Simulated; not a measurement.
# Collinear magnetic orders of GaFe3, part 2 of 2

A self-consistent run ends on one state, which hangs on the start. Several orders of GaFe3 are therefore started and their energies compared.

Plane-wave spin-polarised DFT; first run at PBEsol; each input names its own settings.

So far, largest site moment (μB): step 2 (run 1 (ferro ++++++)) 2.24; step 3 (start 2: antiferro ++−−−+) 1.89; step 4 (start 3: antiferro +++−−−) 1.87; step 5 (start 4: antiferro q=(0,0,1/2) +−+−+−+−+−−+) 2.07.

### 6. Run 5 (antiferro q=(0,1/2,0) +−+−+−−+−+−+)

Level of this step: PBEsol; plane-wave spin-polarised DFT, collinear, default PAW files, self-consistent single point.

The density is converged from the given moments; the state reached depends on that start.

The cell is doubled to 16 atoms to hold this order.

This run holds the same structure in another cell (b 5.164 → 10.327 Å, c 8.437 → 4.218 Å).

File input.yaml:

```yaml
crystal:
  lattice:
    - [5.1636928254, 0.0, 0.0]
    - [-5.1636928254, 8.9437783284, 0.0]
    - [0.0, 0.0, 4.21834133]
  atoms:
    - { symbol: Ga, position: [0.33333333, 0.333333335, 0.75] }
    - { symbol: Ga, position: [0.33333333, 0.833333335, 0.75] }
    - { symbol: Ga, position: [0.66666667, 0.166666665, 0.25] }
    - { symbol: Ga, position: [0.66666667, 0.666666665, 0.25] }
    - { symbol: Fe, position: [0.8402868, 0.0798566, 0.75], spin: 2.8 }
    - { symbol: Fe, position: [0.8402868, 0.5798566, 0.75], spin: -2.8 }
    - { symbol: Fe, position: [0.8402868, 0.340286805, 0.75], spin: 2.8 }
    - { symbol: Fe, position: [0.8402868, 0.840286805, 0.75], spin: -2.8 }
    - { symbol: Fe, position: [0.31942639, 0.0798566, 0.75], spin: 2.8 }
    - { symbol: Fe, position: [0.31942639, 0.5798566, 0.75], spin: -2.8 }
    - { symbol: Fe, position: [0.1597132, 0.4201434, 0.25], spin: -2.8 }
    - { symbol: Fe, position: [0.1597132, 0.9201434, 0.25], spin: 2.8 }
    - { symbol: Fe, position: [0.1597132, 0.159713195, 0.25], spin: -2.8 }
    - { symbol: Fe, position: [0.1597132, 0.659713195, 0.25], spin: 2.8 }
    - { symbol: Fe, position: [0.68057361, 0.4201434, 0.25], spin: -2.8 }
    - { symbol: Fe, position: [0.68057361, 0.9201434, 0.25], spin: 2.8 }
magnetization:
  spin_polarized: true
kpoints:
  mp_grid: { grid: [8, 4, 8] }
hamiltonian:
  xc: pbesol
scf:
  occupations: { method: fermi_dirac, width: 0.1 }
  lower_state_search: "off"
checkpoint:
  write: ground.run
  compress: false
  write_wavefunctions: false
  write_every: 100000
```

Launch:

```console
$ dft run input.yaml --threads 4 --pin off --max-ram 8192MiB --backend cpu --events-out ev --progress --plain --runs-dir out
```

Numbers of over 12 decimals in the logs are rounded to 6 here.

What it wrote:

```text
[...]
Crystal: 16 atoms, lattice volume = 194.815 Å³
Basis set: ecut = 420 eV, 3787 PW (Γ)
Bands: 167, of which v1, the nominal top of the filled ones, is band 122 counted from 1 (121 counted from 0)
Symmetry: 8 space group operations
[...]
k-points: 65 of 256
[...]
Starting moments: Σ|m| = 33.6 μB on 12 of 16 sites
[...]
Free energy (F): -68359.390399 eV
[...]
Internal energy: -68358.861040 eV  (E = F + TS)
E sigma→0 (E₀):  -68359.125720 eV
Entropy (-TS):   -0.529359 eV (-33.085 meV/atom)
Fermi energy:    16.908958 eV
[...]
[key lines of the parts left out:]
SCF converged after 22 iterations
Magnetization: 0.0000 μB (122.0000 up, 122.0000 down)
```

Run time: 94 s. Hardware: 4 threads of Arm Neoverse V1, shared host; peak memory 2.7 GiB.

The run ends antiferromagnetic, with moments up to 2.24 μB, 99.7 meV an atom above the first run in free energy.

### 7. Order 6, typed as antiferro q=(0,1/2,0) +−+−+−+−+−−+

This order needs a doubled cell of 16 atoms.

Changes to input.yaml since step 6:

```diff
@@ -16,6 +16,6 @@
     - { symbol: Fe, position: [0.31942639, 0.5798566, 0.75], spin: -2.8 }
-    - { symbol: Fe, position: [0.1597132, 0.4201434, 0.25], spin: -2.8 }
-    - { symbol: Fe, position: [0.1597132, 0.9201434, 0.25], spin: 2.8 }
-    - { symbol: Fe, position: [0.1597132, 0.159713195, 0.25], spin: -2.8 }
-    - { symbol: Fe, position: [0.1597132, 0.659713195, 0.25], spin: 2.8 }
+    - { symbol: Fe, position: [0.1597132, 0.4201434, 0.25], spin: 2.8 }
+    - { symbol: Fe, position: [0.1597132, 0.9201434, 0.25], spin: -2.8 }
+    - { symbol: Fe, position: [0.1597132, 0.159713195, 0.25], spin: 2.8 }
+    - { symbol: Fe, position: [0.1597132, 0.659713195, 0.25], spin: -2.8 }
     - { symbol: Fe, position: [0.68057361, 0.4201434, 0.25], spin: -2.8 }
```

What it wrote:

```text
[...]
Crystal: 16 atoms, lattice volume = 194.815 Å³
Basis set: ecut = 420 eV, 3787 PW (Γ)
Bands: 167, of which v1, the nominal top of the filled ones, is band 122 counted from 1 (121 counted from 0)
Symmetry: 2 space group operations
[...]
k-points: 90 of 256 (time reversal used)
[...]
Starting moments: Σ|m| = 33.6 μB on 12 of 16 sites
[...]
Free energy (F): -68359.453979 eV
[...]
Internal energy: -68358.860137 eV  (E = F + TS)
E sigma→0 (E₀):  -68359.157058 eV
Entropy (-TS):   -0.593841 eV (-37.115 meV/atom)
Fermi energy:    16.903177 eV
[...]
[key lines of the parts left out:]
SCF converged after 33 iterations
Magnetization: 0.0000 μB (122.0000 up, 122.0000 down)
```

Wall time 4.7 min (4 threads); peak memory 3.3 GiB.

The run ends antiferromagnetic, with moments up to 2.13 μB, 95.7 meV an atom above the first run in free energy.

### 8. Ranking

Lowest of the starts tried; no proof of the ground state. Ranking, by row:

| typed order | final state | order kept | energy over the lowest (meV an atom) | energy (meV a magnetic atom) | largest moment (μB) | net moment (μB a cell) | atoms |
| --- | --- | --- | --- | --- | --- | --- | --- |
| ferro ++++++ | ferromagnetic | yes | 0 | 0 | 2.236 | 13.13 | 8 |
| antiferro q=(0,1/2,0) +-+-+-+-+--+ | antiferromagnetic | yes | 95.69 | 127.6 | 2.126 | 0 | 16 |
| antiferro q=(0,0,1/2) +-+-+-+-+--+ | antiferromagnetic | yes | 97.3 | 129.7 | 2.067 | 0 | 16 |
| antiferro q=(0,1/2,0) +-+-+--+-+-+ | antiferromagnetic | yes | 99.67 | 132.9 | 2.243 | 0 | 16 |
| antiferro +++--- | antiferromagnetic | yes | 108.8 | 145.1 | 1.867 | 0 | 8 |
| antiferro ++---+ | antiferromagnetic | yes | 128.2 | 171 | 1.887 | 0 | 8 |

### 9. What came out

```json
{
 "lowest state found": "ferromagnetic (typed ferro ++++++)",
 "largest site moment in that state": "2.24 μB",
 "net moment a cell in that state": "13.1 μB",
 "next state": "antiferromagnetic, 128 meV a magnetic atom higher"
}
```

Of the runs that finished, the ferromagnetic state from the start «ferro ++++++» lies lowest, with moments up to 2.24 μB, 128 meV a magnetic atom below the next, an antiferromagnetic state. The moment on Fe6 and its copies runs from 1.83 to 2.24 μB over the orders, so it hangs on the order, and a model of rigid spins is rough.

To bear in mind: Only free energies at a smearing of 0.1 eV are compared; with states at the Fermi level the differences shift at zero width. Only 6 distinct end states were reached, which is no proof of the ground state: further patterns and wavevectors are not in the ranking. The cell is a computed entry of a database, at its computed volume; whether it is the phase that this substance takes at low temperature was not checked, so the results belong to this structure alone. The program's own search for lower states was off in the run that this rests on.

[Logs and program files are shortened in this print: banners, set-up blocks, solver, clock and traceback lines can be left out without a mark of their own.]

[Logs are printed without paths, hosts, clocks, repeated set-up lines and the standing remarks that a program may print on its own settings, such as how far it seeks lower states.]

[Hosts, paths, dates, database ids (printed as entryN), source tags and the programs' standing remarks are cut or masked in the printed files.]

[Where a cell is said to come from a database of computed structures, the database is the Materials Project.]
